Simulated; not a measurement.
**How little is enough? Convergence of the optics of MoSe2 (model structure)**

Aim: the cheapest settings that give the static response of MoSe2 (model structure) within 1 % of the best run.

Program: an electronic-structure code. Level of theory: DFT, PBE, plane-wave PAW, default files, scalar-relativistic, independent-particle optical response without local fields. Results are calculated unless marked as measured.

## Step 1: The structure

The cell holds 3 atoms: 1 Mo and 2 Se. Its edges and angles: a = 3.394 Å, b = 3.394 Å, c = 30.419 Å, α = 90.0°, β = 90.0°, γ = 60.0°. All S replaced by Se in a single layer of MoS2. Vacuum lies along c. The height across the vacuum is the one that the program set for its solve, not the one typed.

## Step 2: Relaxation

The structure was built or cut out here, so it is relaxed before any spectrum is computed.

File input.yaml:

```yaml
crystal:
  lattice:
    - [3.3943956, 0.0, 0.0]
    - [1.6971978, 2.93963283, 0.0]
    - [0.0, 0.0, 19.08115]
  atoms:
    - { symbol: Mo, position: [0.66666667, 0.66666667, 0.5001731] }
    - { symbol: Se, position: [0.0, 0.0, 0.41327313] }
    - { symbol: Se, position: [0.0, 0.0, 0.58672687] }
  periodic: [true, true, false]
kpoints:
  mp_grid: { grid: [8, 8, 1] }
scf:
  occupations: { method: fermi_dirac, width: 0.05 }
hamiltonian:
  xc: pbe
  pseudopotentials: { kind: paw }
output:
  forces: true
  stress: true
relax:
  f_tol: 0.02
  max_steps: 50
  cell: {}
```

Run with:

```sh
> dft run input.yaml --threads 4 --pin off --max-ram 8192MiB --backend cpu --events-out ev --progress --plain --runs-dir out
```

Numbers of over 12 decimals in the logs are rounded to 6 here.

What it wrote:

```text
[...]
cell:  # Å, volume = 290.3556 Å³
    - [3.319896, 0, 0]
    - [1.659948, 2.875115, 0]
    - [0, 0, 30.419393662002]
  atoms:
    - { symbol: Mo, position: [0.666667, 0.666667, 0.313671] }
    - { symbol: Se, position: [-5.650165874319579e-19, 3.700743401630845e-17, 0.258808] }
    - { symbol: Se, position: [6.606854025808074e-19, 3.7007434016308443e-17, 0.368534] }
[key lines of the parts left out:]
SCF converged after 8 iterations
Free energy (F): -15896.226448 eV
Fermi energy:    -4.585997 eV
P = ½ c Tr σ = 0.0008 N/m
```

Run time: 17 s. Hardware: 4 threads of Arm Neoverse N1, shared host; peak memory 0.57 GiB; 65 s of CPU time.

The relaxation ends with a largest force component of 3.2e-4 eV/Å.

## Step 3: Ground state and bands

The self-consistent density comes first; it also tells whether there is a gap, which decides the occupations and the need for a Drude term.

File input.yaml:

```yaml
crystal:
  lattice:
    - [3.3198962711, 0.0, 0.0]
    - [1.6599481355, 2.8751145087, 0.0]
    - [0.0, 0.0, 18.34]
  atoms:
    - { symbol: Mo, position: [0.6666666667, 0.6666666667, 0.5000006724] }
    - { symbol: Se, position: [0.0, 0.0, 0.409002105] }
    - { symbol: Se, position: [0.0, 0.0, 0.590997895] }
kpoints:
  mp_grid: { grid: [8, 8, 1] }
  band_path:
    path:
      - [0.0, 0.0, 0.0]
      - [0.0, -0.5, 0.0]
      - [0.33333333, -0.33333333, 0.0]
      - [0.0, 0.0, 0.0]
    npoints: 16
scf:
  occupations: { method: fermi_dirac, width: 0.05 }
  n_extra_bands: 7
hamiltonian:
  xc: pbe
  pseudopotentials: { kind: paw }
output:
  forces: true
  stress: true
  populations: true
  write_bands: true
```

What it wrote:

```text
[...]
Crystal: 3 atoms, lattice volume = 175.057 Å³
Basis set: ecut = 420 eV, 3457 PW (Γ), exchange–correlation on 48×48×250 points (8 copies of the dense FFT grid, shifted against one another)
Bands: 30, of which v1, the nominal top of the filled ones, is band 23 counted from 1 (22 counted from 0)
[...]
k-points: 10 of 64 (time reversal used)
[...]
SCF 1 converged in 7 iterations: F = -15896.226446 eV  dr2 = 9.66e-9
[...]
SCF converged after 7 iterations
Free energy (F): -15896.226446 eV
[...]
Fermi energy:    1.422662 eV
[...]
```

It took 6.1 s on 4 threads; peak memory 0.51 GiB.

There is a gap, 1.45 eV on the path, so no carriers' term is needed.

## Step 4: Spectrum

The spectrum is a sum over vertical transitions between filled and empty bands at the fixed density, so many empty bands are needed.

input.yaml, the sections that differ from step 3:

```yaml
kpoints:
  mp_grid: { grid: [8, 8, 1] }
scf:
  occupations: { method: fixed }
output:
  optics:
    e_range: [0, 15]
    de: 0.05
    sigma: 0.15
    nscf_kmesh: { grid: [21, 21, 1] }
    bands: { spectra_wanted_up_to: 15 }
# crystal, hamiltonian: as in step 3
```

What it wrote:

```text
[...]
Crystal: 3 atoms, lattice volume = 175.057 Å³
Basis set: ecut = 420 eV, 3457 PW (Γ)
Bands: 28, of which v1, the nominal top of the filled ones, is band 23 counted from 1 (22 counted from 0)
[...]
k-points: 10 of 64 (time reversal used)
[...]
SCF 1 converged in 10 iterations: F = -15896.226465 eV  dr2 = 1.74e-12
[...]
SCF converged after 10 iterations
Free energy (F): -15896.226465 eV
[...]
Fermi energy:    0.583392 eV
[...]
(head of the table of spectra)
# eps_inf(xx yy zz) = 6.811425 6.811425 3.910816
# eps_inf_bands = all
# eps_inf_summed_bands(xx yy zz) = 6.784789 6.784789 3.886479
# eps_inf_completed(xx yy zz) = 6.811425 6.811425 3.910816
# k_sum = mesh_cells
# eps2_relative_error = 0.0092
# eps_inf_relative_error = 0.0037
# f_sum_n_eff(xx yy zz) = 22.054575 22.054575 22.291480 of n_electrons = 46.000000
# f_sum_n_eff_momentum_only(xx yy zz) = 19.942542 19.942542 20.057916
# n_bands = 63
# n_bands_set_by = photon_energy
# valid_up_to_ev = 20.880265
# evaluated_top_ev = 85.000000
# all_electron_strengths = true
# band_completion = completed
# lanczos_steps = 8
# wanted_up_to_ev = 15.000000
# change_inside_cells = 0.0007 (estimated)
```

Wall time 68 s (4 threads); peak memory 1.3 GiB; 4.5 min of CPU time.

The absorbance of the free sheet, E ∥ x or y has structure finer than the step of the table below, so its rows give means over 0.25 eV, whole bins alone (the curve runs from 0 to 15 eV). Peaks (eV: height): 2.400: 21.7, 3.100: 20.8, 3.950: 20.1, 5.750: 17.3, 9.800: 17.4.

The absorbance of the free sheet, E ∥ x or y by photon energy; means over each step:

photon energy (eV), absorbance of the free sheet, E ∥ x or y (%) and a bar:
```
     1.00        0.0 
     1.25        0.3 
     1.50        3.0 #####
     1.75        4.6 #######
     2.00        6.2 #########
     2.25       15.0 #######################
     2.50       19.2 #############################
     2.75       13.1 ####################
     3.00       19.2 #############################
     3.25       19.7 ##############################
     3.50       15.5 ########################
     3.75       16.5 #########################
     4.00       18.9 #############################
     4.25       15.2 #######################
     4.50       15.1 #######################
     4.75       15.4 ########################
     5.00       13.7 #####################
     5.25       13.8 #####################
     5.50       15.5 ########################
     5.75       17.0 ##########################
     6.00       13.2 ####################
     6.25        9.3 ##############
     6.50        6.4 ##########
     6.75        7.5 ###########
     7.00        7.4 ###########
     7.25        6.0 #########
     7.50        3.9 ######
     7.75        6.4 ##########
     8.00        7.8 ############
     8.25        6.4 ##########
     8.50        6.9 ###########
     8.75        7.9 ############
     9.00        8.7 #############
     9.25       11.3 #################
     9.50       15.0 #######################
     9.75       17.0 ##########################
    10.00       15.9 ########################
    10.25       13.7 #####################
    10.50       14.4 ######################
    10.75       13.4 ####################
    11.00       13.8 #####################
    11.25       13.5 #####################
    11.50       12.1 ##################
    11.75        9.6 ###############
    12.00        9.6 ###############
    12.25       10.3 ################
    12.50       11.0 #################
    12.75       10.3 ################
    13.00        7.8 ############
    13.25        7.3 ###########
    13.50        7.8 ############
    13.75        8.1 ############
    14.00        8.2 #############
    14.25        7.3 ###########
    14.50        7.1 ###########
    14.75        8.2 ############
```

## Step 5: K-mesh of the sum at mesh points

A plain sum over mesh points converges slowly, because sharp features of the joint density of states are sampled at few places.

input.yaml, as its differences from that of step 4:

```diff
@@ -21,3 +21,4 @@
     sigma: 0.15
-    nscf_kmesh: { grid: [21, 21, 1] }
+    nscf_kmesh: { grid: [8, 8, 1] }
+    kdotp_interpolation: "off"
     bands: { spectra_wanted_up_to: 15 }
```

The other runs of the series differ from it in this setting alone.

```tsv
k-mesh of the sum at mesh points	static polarisability along x (Å)	against the last (%)	curve against the last (%)	time	memory (GiB)
8×8×1	8.522	+0.47	25.1	12 s	0.55
10×10×1	8.456	-0.30	16.8	15 s	0.57
14×14×1	8.483	+0.01	12.4	23 s	0.62
19×19×1	8.482	-0.00	5.3	36 s	0.81
25×25×1	8.482	+0.00	2.2	56 s	1.1
34×34×1	8.482	+0.00	0.0	95 s	1.6
```

The curve's departure is the area between Im ε of a run and of the last, over the area under the last, as far as both reach. Times are for 4 threads of Arm Neoverse N1, shared host.

The absorbance of the free sheet has structure finer than the step of the table below, so its rows give means over 0.5 eV, whole bins alone (the curve runs from 0 to 15 eV). Peaks (eV: height): 8×8×1 2.35: 22.1, 3.00: 23.5, 3.85: 29.0, 5.00: 17.7, 5.75: 18.7, 9.70: 23.0, 11.05: 19.1; 19×19×1 2.40: 21.6, 3.05: 21.3, 3.95: 21.6, 4.55: 17.6, 5.75: 17.0, 9.90: 18.1, 11.35: 15.6; 34×34×1 2.40: 21.7, 3.10: 20.8, 3.95: 20.1, 5.75: 17.3, 9.80: 17.5, 12.60: 11.6.

The runs together. The absorbance of the free sheet by photon energy; means over each step:

```tsv
photon energy (eV)	8×8×1 (%)	19×19×1 (%)	34×34×1 (%)
0.5	0	0	0
1.0	8.4e-5	0.00904	0.0112
1.5	3.62	2.69	2.74
2.0	5.49	7.22	7.16
2.5	18.1	17.5	17.5
3.0	18.5	17.9	17.9
3.5	12.1	16.1	16.3
4.0	21.3	18.1	17.9
4.5	13.8	15.3	15.3
5.0	14.5	13.7	13.9
5.5	15.0	15.7	15.6
6.0	13.7	13.4	13.4
6.5	7.07	7.02	7.12
7.0	5.89	7.20	7.32
7.5	6.36	4.78	4.58
8.0	7.90	7.24	7.41
8.5	5.03	7.13	6.95
9.0	8.10	8.87	8.89
9.5	16.3	14.6	14.8
10.0	15.9	15.8	15.7
10.5	11.5	14.0	14.0
11.0	14.9	13.3	13.7
11.5	13.0	12.2	11.9
12.0	9.29	9.81	9.56
12.5	11.0	10.6	10.9
13.0	6.66	7.95	8.05
13.5	8.27	7.84	7.79
14.0	7.41	8.08	7.98
14.5	7.65	7.19	7.34
```

Even the cheapest run, 8×8×1, lies within 1 % of the last. The whole curve is within 5 % from 25×25×1 on.

## Step 6: K-mesh with k·p interpolation

Interpolation inside the mesh's cells should converge on much coarser meshes.

input.yaml, as its differences from that of step 5:

```diff
@@ -21,4 +21,3 @@
     sigma: 0.15
-    nscf_kmesh: { grid: [8, 8, 1] }
-    kdotp_interpolation: "off"
+    nscf_kmesh: { grid: [9, 9, 1] }
     bands: { spectra_wanted_up_to: 15 }
```

The other runs of the series differ from it in this setting alone.

```tsv
k-mesh with k·p interpolation	static polarisability along x (Å)	against the last (%)	main peak (eV)	curve against the last (%)	time	memory (GiB)
9×9×1	8.481	-0.01	2.42	0.1	31 s	0.87
12×12×1	8.48	-0.01	2.42	0.1	35 s	0.99
15×15×1	8.481	-0.01	2.42	0.1	48 s	1.1
21×21×1	8.481	+0.00	2.42	0.3	68 s	1.3
27×27×1	8.481	+0.00	2.42	0.0	95 s	1.6
```

Times are for 4 threads of Arm Neoverse N1, shared host.

The absorbance of the free sheet has structure finer than the step of the table below, so its rows give means over 0.5 eV, whole bins alone (the curve runs from 0 to 15 eV). Peaks (eV: height): 9×9×1 2.40: 21.7, 3.10: 20.8, 3.95: 20.1, 5.75: 17.3, 9.80: 17.4; 15×15×1 2.40: 21.7, 3.10: 20.8, 3.95: 20.1, 5.75: 17.3, 9.80: 17.4; 27×27×1 2.40: 21.7, 3.10: 20.8, 3.95: 20.1, 5.75: 17.3, 9.80: 17.4.

The runs together. Table of absorbance of the free sheet by photon energy; means over each step:

```tsv
photon energy (eV)	9×9×1 (%)	15×15×1 (%)	27×27×1 (%)
0.5	0	0	0
1.0	0.0111	0.0111	0.0111
1.5	2.73	2.73	2.73
2.0	7.16	7.16	7.16
2.5	17.5	17.5	17.5
3.0	17.9	17.9	18.0
3.5	16.3	16.3	16.3
4.0	17.9	17.9	17.9
4.5	15.3	15.3	15.3
5.0	13.9	13.9	13.9
5.5	15.6	15.6	15.6
6.0	13.3	13.3	13.4
6.5	7.13	7.13	7.13
7.0	7.32	7.32	7.32
7.5	4.59	4.59	4.60
8.0	7.42	7.43	7.42
8.5	6.90	6.91	6.91
9.0	8.89	8.89	8.89
9.5	14.8	14.8	14.8
10.0	15.7	15.7	15.7
10.5	14.0	14.0	14.0
11.0	13.6	13.6	13.7
11.5	11.9	11.9	11.9
12.0	9.58	9.57	9.57
12.5	10.8	10.9	10.9
13.0	8.09	8.09	8.09
13.5	7.80	7.80	7.80
14.0	8.01	8.01	8.02
14.5	7.33	7.33	7.33
```

Even the cheapest run, 9×9×1, lies within 1 % of the last. The whole curve is within 5 % from 9×9×1 on.

## Step 7: Number of bands

Each empty band adds transitions at higher energy and a little to the static response.

input.yaml, as its differences from that of step 6:

```diff
@@ -21,3 +21,3 @@
     sigma: 0.15
-    nscf_kmesh: { grid: [9, 9, 1] }
-    bands: { spectra_wanted_up_to: 15 }
+    nscf_kmesh: { grid: [21, 21, 1] }
+    bands: { spectra_wanted_up_to: 6 }
```

The other runs of the series differ from it in this setting alone.

```tsv
number of bands	polarisability from the summed bands alone (angstrom)	against the last (%)	main peak (eV)	time	memory (GiB)
34 bands	8.2	-3.21	2.42	53 s	0.99
45 bands	8.403	-0.81	2.42	58 s	1.1
63 bands	8.443	-0.35	2.42	68 s	1.3
108 bands	8.464	-0.10	2.42	1.8 min	1.4
187 bands	8.472	+0.00	2.42	3.7 min	2
```

Times are for 4 threads of Arm Neoverse N1, shared host.

The runs together. Table of absorbance of the free sheet by photon energy; read off at these points:

```tsv
photon energy (eV)	34 bands (%)	63 bands = 187 bands (%)
1.00	3.9e-5	4.6e-5
1.20	0.0378	0.0420
1.40	1.43	1.49
1.60	4.22	4.20
1.80	4.79	4.74
2.00	5.89	5.85
2.20	11.9	11.9
2.40	21.7	21.7
2.60	15.6	15.6
2.80	12.5	12.5
3.00	19.9	20.1
3.10	20.8	20.8
3.20	20.3	20.3
3.40	17.4	17.3
3.60	14.2	14.2
3.80	17.8	17.8
3.95	20.1	20.1
4.00	19.4	19.4
4.20	15.5	15.5
4.40	14.5	14.5
4.60	15.9	15.9
4.80	15.0	15.0
5.00	13.7	13.7
5.20	13.4	13.3
5.40	14.8	14.8
5.60	16.4	16.4
5.75	17.3	17.3
5.80	17.2	17.2
6.00	13.0	13.0
6.20	10.1	10.1
```

From 45 bands on, the result stays within 1 % of the last run, at 26 % of its time. With the program's estimate for the higher bands added, the runs give 8.481 to 8.484, so the estimate removes most of this error.

## Step 8: Basis size

The basis has to describe filled and empty states alike.

input.yaml, as its differences from that of step 7:

```diff
@@ -16,2 +16,4 @@
   pseudopotentials: { kind: paw }
+basis:
+  ecutwfc: 230.0
 output:
@@ -22,2 +24,2 @@
     nscf_kmesh: { grid: [21, 21, 1] }
-    bands: { spectra_wanted_up_to: 6 }
+    bands: { spectra_wanted_up_to: 15 }
```

The other runs of the series differ from it in this setting alone.

```tsv
basis size	static polarisability along x (Å)	against the last (%)	main peak (eV)	curve against the last (%)	time	memory (GiB)
230 eV	8.516	+0.41	2.41	3.9	32 s	0.87
290 eV	8.469	-0.15	2.42	0.6	43 s	0.99
360 eV	8.482	+0.01	2.42	0.1	60 s	1.1
420 eV	8.481	+0.00	2.42	0.1	68 s	1.3
520 eV	8.481	-0.00	2.42	0.0	95 s	1.4
670 eV	8.481	+0.00	2.42	0.0	2.4 min	1.8
```

Times are for 4 threads of Arm Neoverse N1, shared host.

Even the cheapest run, 230 eV, lies within 1 % of the last. The whole curve is within 5 % from 230 eV on.

## Step 9: K-mesh of the static perturbation run

This series holds local fields and the functional's kernel, unlike the sums above. Perturbation theory needs no empty bands, but the field response converges with the mesh more slowly than the energy.

File input.yaml:

```yaml
crystal:
  lattice:
    - [3.3198962711, 0.0, 0.0]
    - [1.6599481355, 2.8751145087, 0.0]
    - [0.0, 0.0, 18.34]
  atoms:
    - { symbol: Mo, position: [0.6666666667, 0.6666666667, 0.5000006724] }
    - { symbol: Se, position: [0.0, 0.0, 0.409002105] }
    - { symbol: Se, position: [0.0, 0.0, 0.590997895] }
  periodic: [true, true, false]
kpoints:
  mp_grid: { grid: [5, 5, 1] }
scf:
  occupations: { method: fixed }
hamiltonian:
  xc: pbe
  pseudopotentials: { kind: paw }
dielectric:
  field_mesh: kpoints
```

The other runs of the series differ from it in this setting alone.

```tsv
k-mesh of the static perturbation run	static polarisability along x (Å)	against the last (%)	time	memory (GiB)
5×5×1	7.591	-5.72	23 s	0.78
7×7×1	7.899	-1.89	36 s	0.94
10×10×1	8.029	-0.27	70 s	1.3
13×13×1	8.051	+0.00	1.8 min	1.7
```

Times are for 4 threads of Arm Neoverse N1, shared host.

From 10×10×1 on, the result stays within 1 % of the last run, at 63 % of its time.

## Step 10: What came out

| Item | Value |
| --- | --- |
| k-mesh of the sum at mesh points | 8×8×1 (8.522 Å, 12 s) |
| k-mesh with k·p interpolation | 9×9×1 (8.481 Å, 31 s) |
| number of bands | 45 bands (8.403 angstrom, 58 s) |
| basis size | 230 eV (8.516 Å, 32 s) |
| k-mesh of the static perturbation run | 10×10×1 (8.029 Å, 70 s) |

**Reading.** Settings that hold the static response within 1 %: k-mesh of the static perturbation run: 10×10×1; number of bands (summed bands alone): 45 bands; k-mesh of the sum at mesh points: 8×8×1; basis size: 230 eV; k-mesh with k·p interpolation: 9×9×1. The static response is most sensitive to the k-mesh of the static perturbation run, where the cheapest run is off by 5.7 %. For the whole curve within 5 %: k-mesh of the sum at mesh points: 25×25×1; k-mesh with k·p interpolation: 9×9×1; basis size: 230 eV. Converging each setting alone doesn't prove that they hold together. Convergence concerns the numerics only. In the base spectrum excitons and phonon-assisted transitions are missing, and so are local fields; PBE gaps are as a rule too small, which pulls the onset down and the polarisability up. In the base run ε includes the program's bounded estimate of what the bands above those summed add. In the base run the cell is 18.3 Å high, and the in-plane polarisability is (ε − 1) times that height over 4π; a run in another cell uses its own height.

[Logs are printed without paths, hosts, clocks, repeated set-up lines and the standing remarks that a program may print on its own settings, such as how far it seeks lower states.]

[Hosts, paths, dates, database ids (printed as entryN), source tags and the programs' standing remarks are cut or masked in the printed files.]
